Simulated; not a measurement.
# Ru (P6_3/mmc) as a conductor: channels at the Fermi level

Wanted: the ballistic conductance of Ru (P6_3/mmc) along low-index directions, as a figure of merit for narrow wires.

Main program and level: unnamed code; plane-wave DFT, PBEsol, PAW files; ballistic transport by layer matching (Landauer), zero bias.

Report form: the programs' logs are mostly left out.

### 1. The starting structure

The structure is hexagonal, space group P6_3/mmc (No. 194). The conventional cell has a = 2.706 Å, b = 2.706 Å, c = 4.282 Å, α = 90.00°, β = 90.00°, γ = 120.00°. Nearest to Ru lie 12 Ru at 2.65 to 2.71 Å.

Structure file:

```cif
data_structure
_symmetry_space_group_name_H-M 'P6_3/mmc'
_symmetry_Int_Tables_number 194
_cell_length_a 2.7058
_cell_length_b 2.7058
_cell_length_c 4.2819
_cell_angle_alpha 90.000
_cell_angle_beta 90.000
_cell_angle_gamma 120.000
_cell_volume 27.15
loop_
_atom_site_label
_atom_site_type_symbol
_atom_site_symmetry_multiplicity
_atom_site_Wyckoff_symbol
_atom_site_fract_x
_atom_site_fract_y
_atom_site_fract_z
_atom_site_occupancy
Ru1 Ru 2 c 0.33333 0.66667 0.25000 1
```

### 2. The bulk crystal

A single point of the primitive cell comes first: the pressure and the density of states show where the cell and the Fermi level stand, and the states by energy give velocity sums over the whole Fermi surface.

input.yaml

```yaml
crystal:
  lattice:
    - [2.7058, 0.0, 0.0]
    - [-1.3529, 2.3432915376, 0.0]
    - [0.0, 0.0, 4.2819]
  atoms:
    - { symbol: Ru, position: [0.3333333333, 0.6666666667, 0.25] }
    - { symbol: Ru, position: [0.6666666667, 0.3333333333, 0.75] }
hamiltonian:
  xc: pbesol
scf:
  occupations: { method: methfessel_paxton, width: 0.05 }
kpoints:
  mp_grid: { grid: [17, 17, 10] }
output:
  states_by_energy: { minimum_broadening: 0.025 }
  dos: { projected: false, e_range: [-8, 6], de: 0.05 }
  forces: true
  stress: true
```

On the command line:

```
$ dft run input.yaml --threads 2 --pin off --max-ram 4096MiB --backend cpu --events-out ev --progress --plain --runs-dir out
```

Run time: 8.5 min. Hardware: 2 threads of Arm Neoverse N1, shared host; peak memory 1.1 GiB.

Numbers from this step:

```
free energy             : -11632.9906 eV
energy at zero smearing : -11632.9905 eV
Fermi energy            : 23.40 eV
pressure                : -6.294 GPa
```

The density of states has structure finer than the step of the table below, so its rows give means over 0.2 eV, whole bins alone (the curve runs from -8 to 1.35 eV). Peaks (eV: height): -5.40: 3.60, -4.45: 3.88, -3.90: 3.28, -2.85: 4.17, -2.25: 4.04, -1.55: 3.67.

Cut short of the highest computed levels, where the bands run out. Density of states against energy, zero at the Fermi level; means over each step:

```tsv
energy (eV)	density of states (states/eV a cell)
-7.8	0.0574
-7.6	0.0850
-7.4	0.106
-7.2	0.130
-7.0	0.154
-6.8	0.182
-6.6	0.217
-6.4	0.316
-6.2	1.08
-6.0	2.09
-5.8	2.74
-5.6	3.17
-5.4	3.44
-5.2	2.63
-5.0	2.38
-4.8	1.75
-4.6	2.44
-4.4	3.20
-4.2	1.99
-4.0	2.70
-3.8	3.15
-3.6	2.68
-3.4	1.25
-3.2	1.34
-3.0	3.58
-2.8	3.70
-2.6	2.75
-2.4	2.99
-2.2	3.62
-2.0	2.72
-1.8	3.06
-1.6	3.37
-1.4	2.94
-1.2	2.33
-1.0	1.82
-0.8	1.86
-0.6	1.81
-0.4	1.76
-0.2	1.70
0.0	1.64
0.2	1.62
0.4	1.78
0.6	1.75
0.8	2.30
1.0	2.76
1.2	3.18
```

The pressure of -6.3 GPa shows that this functional would shrink the cell, by an amount that the stiffness sets; the lattice is kept as given.

### 3. Current along the normal of (001)

The cell is set up so that its first two vectors span the (001) plane. A perfect crystal passes every channel, so the count of right-moving states at the Fermi level is the result. The mesh across the current, 36×36, is finer than the density's, because channels open and close sharply across the zone. Energies from -0.27 to 0.27 eV in steps of 0.036 eV cover the slope of the Fermi function at 300 K, so the program can form a conductance.

input.yaml

```yaml
crystal:
  lattice:
    - [2.7058, 0.0, 0.0]
    - [-1.3529, 2.3432915376, 0.0]
    - [0.0, 0.0, 4.2819]
  atoms:
    - { symbol: Ru, position: [0.6666666667, 0.3333333333, 0.25] }
    - { symbol: Ru, position: [0.3333333333, 0.6666666667, 0.75] }
hamiltonian:
  xc: pbesol
scf:
  occupations: { method: methfessel_paxton, width: 0.05 }
kpoints:
  mp_grid: { grid: [17, 17, 9] }
output:
  transmission:
    leads: [[0, 0]]
    kmesh: [36, 36]
    e_range: [-0.27, 0.27]
    de: 0.036
```

Run time: 2.5 min. Hardware: 2 threads; peak memory 0.33 GiB.

This step gave:

```
free energy                                : -11632.9942 eV
energy at zero smearing                    : -11632.9942 eV
Fermi energy                               : 23.39 eV
cell area                                  : 6.340 Å²
ballistic conductance of the lead          : 1.64e15 S/m²
estimated errors of the lead's conductance : 0, 3.8, 0.3 % (band edges, k-mesh, distance from neutral)
lead conductance per cell                  : 1.340 G₀
```

Per spin. Table of open channels, zone mean, lead by energy, zero at the Fermi level:

```tsv
energy (eV)	open channels, zone mean, lead
-0.270	1.43
-0.234	1.41
-0.198	1.42
-0.162	1.49
-0.126	1.43
-0.090	1.40
-0.054	1.37
-0.018	1.35
0.018	1.32
0.054	1.33
0.090	1.33
0.126	1.38
0.162	1.39
0.198	1.36
0.234	1.33
0.270	1.35
```

Open channels over k1 and k2. At -0.0180 eV from the Fermi level (the log's summary may quote the solved energy on the other side of it).

Values, 12 rows by 16 columns, each cell a mean:
```
2.70 2.85 1.30 0.70 0.04 0.41 0.93 2.48 3.00 2.26 1.00 1.00 1.00 1.00 1.00 1.89
1.07 1.81 1.59 0.70 0.33 0.33 0.44 1.26 1.96 1.22 1.00 1.00 1.00 1.00 1.00 1.00
0.78 0.33 0.56 1.15 1.67 1.67 1.67 1.67 1.30 0.70 0.33 0.63 1.00 1.00 1.00 1.00
0.74 0.00 0.33 1.44 2.00 2.00 2.00 2.00 2.00 1.70 0.70 0.04 0.41 1.00 1.00 1.00
1.00 0.70 0.41 1.44 2.00 2.00 2.00 2.00 2.00 2.00 1.89 1.07 0.26 1.00 1.00 1.59
3.00 2.56 1.30 1.30 2.00 2.00 2.00 2.89 2.78 2.11 2.00 2.00 1.41 1.04 2.70 3.00
2.70 2.56 1.59 0.85 1.56 2.00 2.00 2.15 2.67 2.22 2.00 2.00 1.89 0.93 1.44 2.26
1.00 1.00 1.00 0.56 0.22 1.19 1.93 2.00 2.00 2.00 2.00 2.00 1.89 0.78 0.11 0.78
1.00 1.00 1.00 1.00 0.15 0.07 0.81 1.78 2.00 2.00 2.00 2.00 1.89 0.78 0.00 0.15
1.00 1.00 1.00 1.00 1.00 0.78 0.67 0.96 1.19 1.33 1.33 1.33 1.26 0.81 0.67 0.81
1.00 1.00 1.00 1.00 1.00 1.00 1.00 2.48 2.19 0.70 0.07 0.00 0.11 1.15 2.48 2.04
2.93 1.44 1.00 1.00 1.00 1.00 1.44 2.93 3.00 1.67 0.89 0.52 0.56 1.00 1.74 2.93
```
Columns: k1 (b1) from -0.5 to 0.472; rows upwards: k2 (b2) from -0.5 to 0.472.

K parallel (0, 0); listed up to 1.5 Å⁻¹. Im kz of the slowest decaying states against energy, zero at the Fermi level:

```tsv
energy (eV)	decay 1 (Å⁻¹)	decay 2 (Å⁻¹)	decay 3 (Å⁻¹)
-0.270	0.483	0.713	-
-0.234	0.484	0.718	-
-0.198	0.485	0.722	-
-0.162	0.485	0.726	-
-0.126	0.485	0.730	-
-0.090	0.485	0.735	1.50
-0.054	0.485	0.739	1.49
-0.018	0.485	0.743	1.49
0.018	0.484	0.747	1.49
0.054	0.484	0.751	1.48
0.090	0.483	0.755	1.48
0.126	0.482	0.759	1.48
0.162	0.481	0.763	1.47
0.198	0.479	0.767	1.47
0.234	0.478	0.771	1.47
0.270	0.476	0.775	1.46
```

The program's largest error estimate for it is 3.8 %, from the k-mesh.

By hand: G/A = G0 N/A = 7.748×10⁻⁵ S × 1.340 / 6.340×10⁻²⁰ m² = 1.64×10¹⁵ S/m², with N the thermal mean of the channels per spin.

### 4. Current along the normal of (100)

The cell is set up so that its first two vectors span the (100) plane. A perfect crystal passes every channel, so the count of right-moving states at the Fermi level is the result.

System of this step: Ru. It takes space group P6_3/mmc (No. 194, hexagonal). The conventional cell has a = 2.706 Å, b = 2.706 Å, c = 4.282 Å, α = 90.00°, β = 90.00°, γ = 120.00°. Ru has 12 Ru at 2.65 to 2.71 Å nearest. built on the (1 0 0) plane.

input.yaml

```yaml
crystal:
  lattice:
    - [2.7058, 0.0, 0.0]
    - [0.0, 4.2819, 0.0]
    - [0.0, 0.0, 4.6865830751]
  atoms:
    - { symbol: Ru, position: [0.5, 0.75, 0.1666666667] }
    - { symbol: Ru, position: [0.0, 0.25, 0.3333333333] }
    - { symbol: Ru, position: [0.0, 0.75, 0.6666666667] }
    - { symbol: Ru, position: [0.5, 0.25, 0.8333333333] }
hamiltonian:
  xc: pbesol
scf:
  occupations: { method: methfessel_paxton, width: 0.05 }
kpoints:
  mp_grid: { grid: [15, 9, 9] }
output:
  transmission:
    leads: [[0, 0]]
    kmesh: [30, 20]
    e_range: [-0.27, 0.27]
    de: 0.036
```

The job ended after 20 min (2 threads; peak memory 0.52 GiB).

Numbers from this step:

| Quantity | Value |
| --- | --- |
| free energy | -23266.0043 eV |
| energy at zero smearing | -23266.0044 eV |
| Fermi energy | 23.37 eV |
| cell area | 11.59 Å² |
| ballistic conductance of the lead | 1.40e15 S/m² |
| estimated errors of the lead's conductance | 0, 3.9, 0.1 % (band edges, k-mesh, distance from neutral) |
| lead conductance per cell | 2.092 G₀ |

Per spin. The open channels, zone mean, lead by energy, zero at the Fermi level:

```tsv
energy (eV)	open channels, zone mean, lead
-0.270	2.05
-0.234	2.15
-0.198	2.13
-0.162	2.15
-0.126	2.1
-0.090	2.13
-0.054	2.09
-0.018	2.07
0.018	2.11
0.054	2.10
0.090	2.11
0.126	2.11
0.162	2.11
0.198	2.11
0.234	2.09
0.270	2.16
```

Open channels over k1 and k2. At -0.0180 eV from the Fermi level (the log's summary may quote the solved energy on the other side of it).

Ten even steps from '_' (0.00) to '@' (4.00):
```
++++++++________________::::::::::::::________________++++++
++++++++++______________::::::::::::::______________++++++++
@@@@@@++++______::::::######@@@@@@######::::::______++++@@@@
@@@@@@@@@@++__::++########@@@@@@@@@@########++::__++@@@@@@@@
++######::::##############@@@@@@@@@@##############::::######
++##::::::::++##############@@@@@@##############++::::::::##
__::::::::::++##############@@@@@@##############++::::::::::
__::::::::::++##############@@@@@@##############++::::::::::
__::::::::++++############@@@@@@@@@@############++++::::::::
__::::::::++++############@@@@@@@@@@############++++::::::::
__::::::::++++############@@@@@@@@@@############++++::::::::
__::::::::::++##############@@@@@@##############++::::::::::
__::::::::::++##############@@@@@@##############++::::::::::
++##::::::::++##############@@@@@@##############++::::::::##
++######::::##############@@@@@@@@@@##############::::######
@@@@@@@@@@++__::++########@@@@@@@@@@########++::__++@@@@@@@@
@@@@@@++++______::::::######@@@@@@######::::::______++++@@@@
++++++++++______________::::::::::::::______________++++++++
++++++++________________::::::::::::::________________++++++
@@@@@@__________________++++++++++++++__________________@@@@
```
Columns: k1 (b1) from -0.5 to 0.467; rows upwards: k2 (b2) from -0.5 to 0.45.

K parallel (0, 0); listed up to 1.5 Å⁻¹. The Im kz of the slowest decaying states by energy, zero at the Fermi level:

```tsv
energy (eV)	decay 1 (Å⁻¹)	decay 2 (Å⁻¹)	decay 3 (Å⁻¹)	decay 4 (Å⁻¹)
-0.270	0.434	0.441	0.477	0.591
-0.234	0.438	0.444	0.483	0.600
-0.198	0.442	0.446	0.488	0.609
-0.162	0.445	0.448	0.494	0.617
-0.126	0.449	0.449	0.499	0.626
-0.090	0.451	0.453	0.504	0.631
-0.054	0.452	0.457	0.508	0.634
-0.018	0.452	0.461	0.513	0.636
0.018	0.453	0.465	0.517	0.639
0.054	0.453	0.468	0.521	0.642
0.090	0.453	0.472	0.525	0.644
0.126	0.452	0.476	0.529	0.647
0.162	0.451	0.48	0.533	0.649
0.198	0.450	0.484	0.536	0.651
0.234	0.448	0.488	0.540	0.654
0.270	0.447	0.492	0.543	0.656
```

The ballistic conductance of the lead is 1.4e15 S/m², 15 % under the 1.6e15 S/m² of the last finished run.

### 5. Current along the normal of (110)

The cell is set up so that its first two vectors span the (110) plane. A perfect crystal passes every channel, so the count of right-moving states at the Fermi level is the result.

This run holds the same structure in another cell (a 2.706 → 4.282 Å, b 4.282 → 4.687 Å, c 4.687 → 2.706 Å).

input.yaml

```yaml
crystal:
  lattice:
    - [4.2819, 0.0, 0.0]
    - [0.0, 4.6865830751, 0.0]
    - [0.0, 0.0, 2.7058]
  atoms:
    - { symbol: Ru, position: [0.25, 0.3333333333, 0.0] }
    - { symbol: Ru, position: [0.75, 0.6666666667, 0.0] }
    - { symbol: Ru, position: [0.75, 0.1666666667, 0.5] }
    - { symbol: Ru, position: [0.25, 0.8333333333, 0.5] }
hamiltonian:
  xc: pbesol
scf:
  occupations: { method: methfessel_paxton, width: 0.05 }
kpoints:
  mp_grid: { grid: [9, 9, 15] }
output:
  transmission:
    leads: [[0, 0]]
    kmesh: [20, 18]
    e_range: [-0.27, 0.27]
    de: 0.036
```

Elapsed: 40 min, on 2 threads; peak memory 0.56 GiB.

This step gave:

- cell area: 20.07 Å²
- ballistic conductance of the lead: 1.46e15 S/m²
- estimated errors of the lead's conductance: 0, 4.9, 0.2 % (band edges, k-mesh, distance from neutral)
- lead conductance per cell: 3.788 G₀

Per spin. The open channels, zone mean, lead by energy, zero at the Fermi level:

```tsv
energy (eV)	open channels, zone mean, lead
-0.270	3.67
-0.234	3.86
-0.198	3.87
-0.162	3.83
-0.126	3.81
-0.090	3.66
-0.054	3.76
-0.018	3.78
0.018	3.83
0.054	3.86
0.090	3.78
0.126	3.76
0.162	3.87
0.198	3.9
0.234	3.87
0.270	3.98
```

Open channels over k1 and k2. At -0.0180 eV from the Fermi level (the log's summary may quote the solved energy on the other side of it).

Values, 12 rows by 16 columns, each cell a mean:
```
3.60 2.00 3.80 5.80 6.67 6.13 5.33 5.87 6.00 5.73 5.33 6.40 6.53 5.60 3.20 2.00
3.60 2.00 3.00 5.53 5.20 4.67 4.67 5.20 5.33 5.07 4.67 4.67 5.47 5.07 2.67 2.00
0.00 0.13 2.13 4.93 4.60 4.33 4.33 4.33 4.33 4.33 4.33 4.33 4.80 4.53 1.53 0.07
0.13 0.80 2.40 5.47 3.80 3.00 3.00 3.00 3.00 3.00 3.00 3.00 4.40 4.93 1.93 0.73
1.80 1.00 2.80 4.00 4.00 3.73 3.33 3.87 4.00 3.73 3.33 3.87 4.00 4.00 2.20 1.00
1.80 1.00 2.80 4.00 4.00 4.00 4.00 4.00 4.00 4.00 4.00 4.00 4.00 4.00 2.20 1.00
1.80 1.00 2.80 4.00 4.00 3.87 3.67 3.93 4.00 3.87 3.67 3.93 4.00 4.00 2.20 1.00
0.73 1.00 2.40 4.93 3.87 3.20 3.00 3.27 3.33 3.20 3.00 3.27 4.27 4.53 1.93 1.00
0.00 0.27 2.47 5.27 4.20 3.67 3.67 3.67 3.67 3.67 3.67 3.67 4.60 4.87 1.87 0.13
2.40 1.33 2.33 5.13 5.00 5.00 5.00 5.00 5.00 5.00 5.00 5.00 5.13 4.60 2.00 1.33
3.60 2.00 3.80 5.80 6.13 5.07 4.67 5.73 6.00 5.47 4.67 5.20 6.27 5.60 3.20 2.00
3.60 2.00 4.20 5.93 7.73 7.20 6.00 6.00 6.00 6.00 6.00 7.60 7.33 5.87 3.47 2.00
```
Columns: k1 (b1) from -0.5 to 0.45; rows upwards: k2 (b2) from -0.5 to 0.444.

K parallel (0, 0); listed up to 1.5 Å⁻¹. The Im kz of the slowest decaying states by energy, zero at the Fermi level:

```tsv
energy (eV)	decay 1 (Å⁻¹)	decay 2 (Å⁻¹)	decay 3 (Å⁻¹)	decay 4 (Å⁻¹)
-0.270	0.295	0.334	0.387	0.545
-0.234	0.296	0.335	0.390	0.546
-0.198	0.296	0.336	0.393	0.548
-0.162	0.296	0.337	0.395	0.549
-0.126	0.296	0.338	0.397	0.550
-0.090	0.295	0.339	0.399	0.552
-0.054	0.293	0.340	0.401	0.553
-0.018	0.291	0.340	0.402	0.555
0.018	0.288	0.341	0.403	0.556
0.054	0.286	0.341	0.404	0.557
0.090	0.282	0.342	0.405	0.558
0.126	0.278	0.342	0.405	0.560
0.162	0.274	0.342	0.405	0.561
0.198	0.270	0.342	0.405	0.562
0.234	0.265	0.341	0.404	0.563
0.270	0.259	0.341	0.404	0.564
```

The ballistic conductance of the lead is 1.5e15 S/m², 4.5 % over the 1.4e15 S/m² of the last finished run, within the error estimates, leads' steps apart, of 3.9 and 4.9 %.

[end of part 1 of 2]

[Logs are printed without paths, hosts, clocks, repeated set-up lines and the standing remarks that a program may print on its own settings, such as how far it seeks lower states.]

[Hosts, paths, dates, database ids (printed as entryN), source tags and the programs' standing remarks are cut or masked in the printed files.]
